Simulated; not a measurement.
## KAsF6 (R-3):Se_F, thermodynamic levels from a 64-atom cell

Charge states of Se_F in KAsF6 (R-3), set against the band edges. Model: a cell of 64 host atoms with 1 F taken out and 1 Se put in.

Program: an electronic-structure code. Level of theory: place-levels on PBEsol runs: charge-transition levels and formation energies with image-charge correction and potential alignment at the atomic sites. Results are calculated unless marked as measured.

## (1) The starting structure

The cell holds 64 atoms: 8 K, 8 As, 47 F and 1 Se. Cell: a = 9.871 Å, b = 9.871 Å, c = 9.871 Å, α = 98.2°, β = 98.2°, γ = 98.2°. It derives from KAsF6 (space group R-3). Nearest the centre at fractional (0.388, 0.361, 0.538): Se14 at 0.00 Å, As58 at 1.75 Å, F23 at 2.46 Å, F37 at 2.46 Å, F32 at 2.50 Å, F43 at 2.50 Å, K9 at 2.91 Å, F11 at 2.93 Å.

Coordinates:

```xyz
64
Lattice="7.4595 4.3068 4.8216 -7.4595 4.3068 4.8216 0.0000 -8.6135 4.8216" Properties=species:S:1:pos:R:3 pbc="T T T"
K     0.0000    0.0000    3.6162
As    0.0000    0.0000    0.0000
F    -2.4125    1.6239    3.4377
F    -0.2001   -2.9012    3.4377
F    -2.6126   -1.2774    3.7947
F     0.2001    2.9012    3.7947
F     2.4125   -1.6239    3.7947
F     2.6126    1.2774    3.4377
K     0.0000   -4.3068    6.0271
As    0.0000   -4.3068    2.4108
F    -2.4125   -2.6829    5.8485
F    -0.2001   -7.2080    5.8485
F    -2.6126   -5.5841    6.2056
Se    0.2001   -1.4055    6.2056
F     2.4125   -5.9306    6.2056
F     2.6126   -3.0294    5.8485
K    -3.7298    2.1534    6.0271
As   -3.7298    2.1534    2.4108
F    -6.1423    3.7773    5.8485
F    -3.9298   -0.7478    5.8485
F    -6.3423    0.8760    6.2056
F    -3.5297    5.0546    6.2056
F    -1.3173    0.5295    6.2056
F    -1.1172    3.4307    5.8485
K    -3.7298   -2.1534    8.4379
As   -3.7298   -2.1534    4.8216
F    -6.1423   -0.5295    8.2594
F    -3.9298   -5.0546    8.2594
F    -6.3423   -3.4307    8.6164
F    -3.5297    0.7478    8.6164
F    -1.3173   -3.7773    8.6164
F    -1.1172   -0.8760    8.2594
K     3.7298    2.1534    6.0271
As    3.7298    2.1534    2.4108
F     1.3173    3.7773    5.8485
F     3.5297   -0.7478    5.8485
F     1.1172    0.8760    6.2056
F     3.9298    5.0546    6.2056
F     6.1423    0.5295    6.2056
F     6.3423    3.4307    5.8485
K     3.7298   -2.1534    8.4379
As    3.7298   -2.1534    4.8216
F     1.3173   -0.5295    8.2594
F     3.5297   -5.0546    8.2594
F     1.1172   -3.4307    8.6164
F     3.9298    0.7478    8.6164
F     6.1423   -3.7773    8.6164
F     6.3423   -0.8760    8.2594
K     0.0000    4.3068    8.4379
As    0.0000    4.3068    4.8216
F    -2.4125    5.9306    8.2594
F    -0.2001    1.4055    8.2594
F    -2.6126    3.0294    8.6164
F     0.2001    7.2080    8.6164
F     2.4125    2.6829    8.6164
F     2.6126    5.5841    8.2594
K     0.0000    0.0000   10.8487
As    0.0000    0.0000    7.2325
F    -2.4125    1.6239   10.6702
F    -0.2001   -2.9012   10.6702
F    -2.6126   -1.2774   11.0272
F     0.2001    2.9012   11.0272
F     2.4125   -1.6239   11.0272
F     2.6126    1.2774   10.6702
```

Known beforehand: the electronic dielectric constant, (1.98, 1.98, 2.03), and the static one, (8.00, 8.00, 5.61), from a response run on this crystal (DFPT, PBEsol) at that run's own cell.

The cell's shortest repeat is 9.9 Å.

## (2) What was run first

Levels follow from differences of total energies between charge states, each relaxed by itself.

Each atom starts 0.05 Å or so off its site in a random direction. Forces are taken at one point at (¼, ¼, ¼). The cell holds 1 electron more than the neutral one, with a uniform background that keeps it neutral on the whole.

The sampling was tested on the host first: at the k-points planned (1x1x1 shifted 0.25 0.25 0.25) its energy lies 0.000 eV an atom from the dense-mesh value, under the bound of 0.02 eV set for this test; that bounds the host's error, not the defect's.

One of the inputs; charge, spin and start change from state to state.

File qm1.relax/input.yaml:

```yaml
crystal:
  lattice:
    - [3.72977323, 2.15338558, 2.41082324]
    - [-3.72977323, 2.15338558, 2.41082324]
    - [0.0, -4.30677116, 2.41082324]
  atoms:
    - { symbol: K, position: [0.5, 0.5, 0.5] }
    - { symbol: As, position: [0.0, 0.0, 0.0] }
    - { symbol: F, position: [0.27758829, 0.92441315, 0.22395147] }
    - { symbol: F, position: [0.22395147, 0.27758829, 0.92441315] }
    - { symbol: F, position: [0.07558685, 0.77604853, 0.72241171] }
    - { symbol: F, position: [0.77604853, 0.72241171, 0.07558685] }
    - { symbol: F, position: [0.72241171, 0.07558685, 0.77604853] }
    - { symbol: F, position: [0.92441315, 0.22395147, 0.27758829] }
  supercell: [2, 2, 2]
  defects: [{ substitution: { at: 13, symbol: Se } }]
total_charge: -1
basis:
  ecutwfc: 420
  xc_grid: 2
hamiltonian:
  xc: pbesol
kpoints:
  mp_grid: { grid: [1, 1, 1], shift: [0.25, 0.25, 0.25] }
scf:
  occupations: { method: fixed }
  max_iter: 100
output:
  forces: true
  charged_corrections: { epsilon: [1.98, 1.98, 2.03], static_epsilon: [8.0, 8.0, 5.61] }
relax:
  f_tol: 0.02
  max_steps: 80
  random_displacement: { amplitude: 0.05, seed: 2511 }
checkpoint:
  write: "../qm1.relax.run"
  compress: false
  write_wavefunctions: true
  write_every: 100000
```

The run is started by

```
dft run input.yaml --threads 4 --pin off --max-ram 7536MiB --backend cpu --events-out ev --progress --plain --runs-dir out
```

Defect states can disperse in a cell of this size, so the energy is taken again at a 2×2×2 shifted mesh, on the relaxed structure.

The run of this state that the levels use, under PBEsol:

File qm1.point/input.yaml:

```yaml
crystal:
  checkpoint: "../qm1.relax.run"
  host: checkpoint
total_charge: -1
basis:
  ecutwfc: 420
  xc_grid: 2
hamiltonian:
  xc: pbesol
kpoints:
  mp_grid: { grid: [2, 2, 2], shift: [0.5, 0.5, 0.5] }
scf:
  occupations: { method: fermi_dirac, width: 0.01 }
  max_iter: 100
output:
  forces: true
  eigenvalues: true
  charged_corrections:
    epsilon: [1.98, 1.98, 2.03]
    static_epsilon: [8.0, 8.0, 5.61]
    defect_position: [0.388024, 0.361206, 0.537793]
  eigenstates: { localisation: true }
  populations: true
  band_densities: [{ bands: [v1, v1] }, { bands: [c1, c1] }]
  write_density: true
  write_potential: true
  volumetric_format: npy
checkpoint:
  read: "../qm1.relax.run"
  write: "../qm1.point.run"
  compress: false
  write_wavefunctions: false
  write_every: 100000
```

Relaxations under PBEsol at one point at (¼, ¼, ¼); times on 4 threads of Intel Xeon 6975P-C (Granite Rapids), shared host:

| charge | moment (μB) | occupations | outcome | steps | largest displacement against the far atoms (Å) | time |
| --- | --- | --- | --- | --- | --- | --- |
| −1 | 0 | fixed | converged | 14 | 0.51 | 2.3 min |
| 0 | 1 | fixed | converged | 12 | 0.44 | 3.6 min |

Single points under PBEsol at a 2×2×2 shifted mesh; times on 4 threads of Intel Xeon 6975P-C (Granite Rapids), shared host:

| charge | moment (μB) | occupations | outcome | time |
| --- | --- | --- | --- | --- |
| −1 | 0 | fermi-dirac | converged | 54 s |
| 0 | 1 | fermi-dirac | converged | 1.9 min |

Distances (Å) from Se14 to the nearest atoms after relaxation with PBEsol:

| charge | moment (μB) | 1. | 2. | 3. | 4. | 5. | 6. |
| --- | --- | --- | --- | --- | --- | --- | --- |
| −1 | 0 | As 2.25 | F 2.88 | F 2.99 | F 3.04 | F 3.05 | F 3.09 |
| 0 | 1 | As 2.34 | F 2.79 | F 2.86 | F 2.90 | F 2.95 | F 2.98 |

## (3) place-levels, PBEsol

A charged cell interacts with its images and the background, and its potential has another zero than the host's. place-levels removes the first by a point-charge model, screened by the static dielectric constant since the ions have relaxed around the charge, and the second by comparing potentials at atoms far from the defect.

The host is a run of the defect-free crystal in the same cutoffs, grids and k-points, so that basis and sampling errors cancel in part in the differences. The host is run in a cell of 8 atoms on a matching mesh. Its band edges are searched through the zone by a band path, so the gap is smaller than, or equal to, that on the mesh. Chemical potentials are energies per atom of F (F2 molecule) and Se (trigonal (grey) selenium), run with the same functional and cutoff.

File levels.point.yaml:

```yaml
host:
  run: host.point.run
states: [qm1.point.run, q0_M1.point.run]
geometry_from:
  qm1.point.run: qm1.relax.run
  q0_M1.point.run: q0_M1.relax.run
  host.point.run: host.relax.run
chemical_potentials:
  F:
    energy: -797.642924
    dataset: <sha256 of the dataset>
  Se:
    energy: -5424.207155
    dataset: <sha256 of the dataset>
epsilon: [1.98, 1.98, 2.03]
static_epsilon: [8.0, 8.0, 5.61]
vertical:
  - { from: qm1.point.run, to: qm1.point_neutral.run }
```

The run is started by

```
dft place-levels levels.point.yaml -- --threads 4 --pin off --max-ram 7536MiB
```

Numbers of over 12 decimals in the logs are rounded to 6 here.

What it wrote:

```text
(0/-1) 4.067 eV above the valence edge, 1.239 eV under the conduction edge
formation energy of charge 0: +4.979 eV with the Fermi level at the valence edge
formation energy of charge -1: +9.046 eV with the Fermi level at the valence edge
vertical -1 to 0: no energy, since no alignment is typed
  the change from vertical[0].from (qm1.point.run) to vertical[0].to (qm1.point_neutral.run): by its potential at epsilon [1.98, 1.98, 2.03] it stands at 0.432 0.366 0.532, with an rms radius of about 1.7 Å (1.0 1.2 0.5 Å across the planes of the cell's [...]
  edges by pbesol, gap 5.306 eV; the host is sampled to repeats of 25.86 Å
  the defect's cells are sampled to repeats of 25.86 Å, like sampling
  charge 0: +0.000 eV for its dipole among its images, +0.016 omitted
  charge -1: -93693.7808 eV with its correction of +0.086 eV, at epsilon [8, 8, 5.61], aligned at sites: +0.2090 eV, mean over 34 atomic sites at or beyond 4.94 Å from the defect at [0.3880, 0.3612, 0.5378], with +0.004840 for the charge's moments and without [...]
  of states[1] (q0_M1.point.run): its displacements don't fall off away from the defect: farther atoms stand 0.099 Å off the host's places. [...]
```

Wall time 0.17 s (4 threads of Intel Xeon 6975P-C (Granite Rapids), shared host).

Levels between the charges placed, in eV above the valence top:

|  | gap (eV) | (0/−1) |
| --- | --- | --- |
| PBEsol | 5.31 | 4.07 |

Corrections by state:

| charge | moment (μB) | image terms and alignment (eV) | band filling (eV) | ε used | over the lowest of its charge, as the program ranks them, band filling apart (eV) |
| --- | --- | --- | --- | --- | --- |
| 0 | 1.0 | 0.000 | - | - | 0.000 |
| −1 | 0.0 | 0.086 | - | principal values (5.61, 8.00, 8.00) | 0.000 |

The charged structures listed were also run neutral, and place-levels reads from each pair, by the potential or the spins, how wide the charge is by which they differ; that can be the carrier of either run.

| charge | rms radius (Å) | spread where it is widest against the cell (Å) | wide from (Å) | reading |
| --- | --- | --- | --- | --- |
| −1 | 1.7 | 1.21 | 1.67 | narrow |

The neutral runs of these pairs need not share the spin of the lowest neutral state, and very wide values only mean spread over the cell.

From the program's caveats on the states, each cut to its opening words:

- charge 0 (1 μB): its displacements don't fall off away from the defect: farther atoms stand 0.099 Å off the host's places
- charge 0 (1 μB): flagged: stability check not made

Chemical potentials of the elements' reference phases, run alike. Formation energy by charge state (elemental references; gap 5.31 eV):

| charge | at valence top (eV) | at conduction bottom (eV) | correction included (eV) |
| --- | --- | --- | --- |
| 0 | 4.98 | 4.98 | 0.00 |
| −1 | 9.05 | 3.74 | 0.09 |

Fermi level (eV), lowest formation energy (eV) and a bar from the least value:
```
     0.00       4.98 ##############################
     0.48       4.98 ##############################
     0.96       4.98 ##############################
     1.45       4.98 ##############################
     1.93       4.98 ##############################
     2.41       4.98 ##############################
     2.90       4.98 ##############################
     3.38       4.98 ##############################
     3.86       4.98 ##############################
     4.34       4.70 #######################
     4.82       4.22 ############
     5.31       3.74
```

## (4) The same at the relaxations' own k-points

The relaxations' own energies give the levels at their sampling, for comparison.

File levels.relax_mesh.yaml:

```yaml
host:
  run: host.relax.run
states: [qm1.relax.run, q0_M1.relax.run]
chemical_potentials:
  F:
    energy: -797.642924
    dataset: <sha256 of the dataset>
  Se:
    energy: -5424.207155
    dataset: <sha256 of the dataset>
```

The run is started by

```
dft place-levels levels.relax_mesh.yaml -- --threads 4 --pin off --max-ram 7536MiB
```

What it wrote:

```text
(0/-1) 4.065 eV above the valence edge, 1.241 eV under the conduction edge
formation energy of charge 0: +4.978 eV with the Fermi level at the valence edge
formation energy of charge -1: +9.043 eV with the Fermi level at the valence edge
  edges by pbesol, gap 5.306 eV; the host is sampled to repeats of 14.92 Å
[... the lines on each state left out ...]
```

Wall time 0.07 s (4 threads).

Levels between neighbouring charges, in eV above the valence top:

|  | gap (eV) | (0/−1) |
| --- | --- | --- |
| one point at (¼, ¼, ¼) | 5.31 | 4.07 |
| a 2×2×2 shifted mesh | 5.31 | 4.07 |

Going from one point at (¼, ¼, ¼) to a 2×2×2 shifted mesh moves the levels that carry no band-filling term by up to 0.00 eV and formation energies against the elements by up to 0.00 eV.

## (5) What a wrong or other choice does

The levels are placed again with one choice changed, to see how much they rest on it.

levels.try0.yaml is levels.point.yaml with these lines changed:

```diff
-epsilon: [1.98, 1.98, 2.03]
-static_epsilon: [8.0, 8.0, 5.61]
+epsilon: 2.66
+static_epsilon: 9.45
```

The run is started by

```
dft place-levels levels.try0.yaml -- --threads 4 --pin off --max-ram 7536MiB
```

What it wrote:

```text
(0/-1) 4.020 eV above the valence edge, 1.286 eV under the conduction edge
formation energy of charge 0: +4.979 eV with the Fermi level at the valence edge
formation energy of charge -1: +8.999 eV with the Fermi level at the valence edge
vertical -1 to 0: no energy, since no alignment is typed
  edges by pbesol, gap 5.306 eV; the host is sampled to repeats of 25.86 Å
[... the lines on each state left out ...]
```

Elapsed: 0.18 s, on 4 threads of Intel Xeon 6975P-C (Granite Rapids), shared host.

The change: single dielectric constants in place of the tensors, a third over their means.

Levels in eV above the valence top; the changed ones are not the defect's:

|  | gap (eV) | (0/−1) |
| --- | --- | --- |
| changed | 5.31 | 4.02 |
| as set up | 5.31 | 4.07 |

The largest shift is 0.05 eV.

## (6) Results

```json
{
  "gap of the host": "5.31 eV (PBEsol)",
  "level (0/minus 1)": "4.07 eV above the valence top",
  "lowest of the charges placed, just above the valence top (0.02 eV)": "0",
  "lowest of the charges placed, just below the conduction bottom (0.02 eV)": "−1",
  "lowest formation energy at mid-gap of the charges run, elemental references": "4.98 eV"
}
```

Of the charges placed (−1 and 0), the lowest changes at 4.07 eV (0/−1) above the valence top, in a gap of 5.31 eV. Charges above 0 and below −1 were not placed, so these runs say nothing of levels that involve them. States placed: 0 at 1 μB; −1 at 0 μB. Other spin states or structures, where not listed, weren't placed. Se is taken at its element; compounds, which aren't counted here, bound the chemical potentials and would shift these formation energies. Going from one point at (¼, ¼, ¼) to a 2×2×2 shifted mesh moves the levels that carry no band-filling term by up to 0.00 eV and formation energies against the elements by up to 0.00 eV. Keep in mind: PBEsol makes the gap too small and tends to spread out bound carriers; where a gas molecule sets a chemical potential or the host's formation energy, its binding is uncorrected.

[Logs are printed without paths, hosts, clocks, repeated set-up lines and the standing remarks that a program may print on its own settings, such as how far it seeks lower states.]

[Hosts, paths, dates, database ids (printed as entryN), source tags and the programs' standing remarks are cut or masked in the printed files.]

[Where a table of states has a column of steps, it counts the stored structures, which are thinned; the runs took as many ionic steps or more.]

[A defect's name tells the site on which it was built; relaxed atoms can leave that site.]

[For some hosts the program warned that the k-mesh of the response run may be too coarse for force constants and the static dielectric constant; such warnings are not shown here.]
